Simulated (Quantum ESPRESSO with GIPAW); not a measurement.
# Al(OH)3: reducing one 1H shielding tensor by hand

A GIPAW calculation (PBEsol, plane-wave PAW, Quantum ESPRESSO with GIPAW in a patched development version; no macroscopic shape term) gives this shielding tensor, in ppm and Cartesian axes, for one H site of Al(OH)3 (atom 9; bound to O; site symmetry m):

```
     27.419        0.000        2.773
      0.000       14.419        0.000
      2.811        0.000       12.280
```

The cell is the Cm form of a database entry, atoms relaxed, static and at 0 K.

Shifts follow from reference lines fitted to measured solids with this functional and these files. 1H: δ = (29.71 − σ) / 1.204, zero at TMS, fitted to 11 measured values, from Ca(BH4)2, Ca(OH)2, CsH2PO4, LiBH4, LiH, MgH2, NaH, NaOH and NH4H2PO4, with a scatter of 0.61 ppm r.m.s., with σ taken with the shape term of a sphere (8.6 ppm here). Kinds of site that fitted badly were split off after the misses were seen, so the scatter is that of the points kept.

**Task.** Find the isotropic shielding, the principal values, span and skew, and the reduced anisotropy and asymmetry, and turn them into shifts.

1. The isotropic value is a third of the trace: (27.419 + 14.419 + 12.280) / 3 = 18.04 ppm.

2. Line positions depend to first order on the symmetric part alone, (σ + σᵀ)/2. The antisymmetric part, at most 0.02 ppm here, drops out. Less the isotropic value, the symmetric part is

```
      9.380        0.000        2.792
      0.000       -3.620        0.000
      2.792        0.000       -5.759
```

3. For this traceless matrix D, let p = tr(D²)/6 = 24.97 and q = det(D)/2 = 111.9. With φ = arccos(q / p^(3/2)) / 3 = 8.76°, the eigenvalues are 2√p cos(φ + 120°·m): 9.88, -3.62 and -6.26. So σ11 = 11.78, σ22 = 14.42 and σ33 = 27.92 ppm.

4. Span Ω = σ33 − σ11 = 16.14 ppm. Skew κ = 3(σ_iso − σ22)/Ω = 0.67.

5. In the Haeberlen order, zz is the value farthest from σ_iso (27.92), yy the nearest (14.42). The reduced anisotropy is σ_zz − σ_iso = 9.88 ppm and η = (σ_yy − σ_xx)/(σ_zz − σ_iso) = 0.27.

6. On the shift scale δ = (29.71 − σ − 8.59) / 1.204: δ_iso = 2.56 ppm, δ11 = 7.76, δ22 = 5.57, δ33 = -5.65 ppm. From the shielding alone, a static powder pattern of a rigid site has its edges at δ11 and δ33 and its peak at δ22; dipolar couplings among these abundant spins would blur it. The line's scatter, 0.61 ppm, is the least error to expect on δ_iso. The slope was fitted to isotropic values, so its use on principal values is an assumption. The sphere's term is a rough estimate taken as isotropic; its anisotropy can move the principal values by a few ppm, most in hexagonal and trigonal cells, where this build's susceptibility is unreliable.

Wall times in the study that this comes from, which may hold more runs than are used here (PBEsol, AlH3O3, 14 atoms, k-mesh 4×4×4, cutoff 55 Ry), all on 4 MPI ranks of Arm Neoverse N1, shared host:

| program | run | wall time |
| --- | --- | --- |
| Quantum ESPRESSO's pw.x | SCF | 2.2 min |
| Quantum ESPRESSO's gipaw.x | NMR shieldings | 14 min |

Each time is that of one step. Some steps read the files of earlier runs, which need not all be listed here.

[Banner, clock, file and message-heading lines were taken out of the pw.x and gipaw.x logs.]

[Logs are printed without paths, hosts, clocks, repeated set-up lines and the standing remarks that a program may print on its own settings, such as how far it seeks lower states.]

[Hosts, paths, dates, database ids (printed as entryN), source tags and the programs' standing remarks are cut or masked in the printed files.]

[This study's Quantum ESPRESSO runs used a patched development version (8.0dev).]
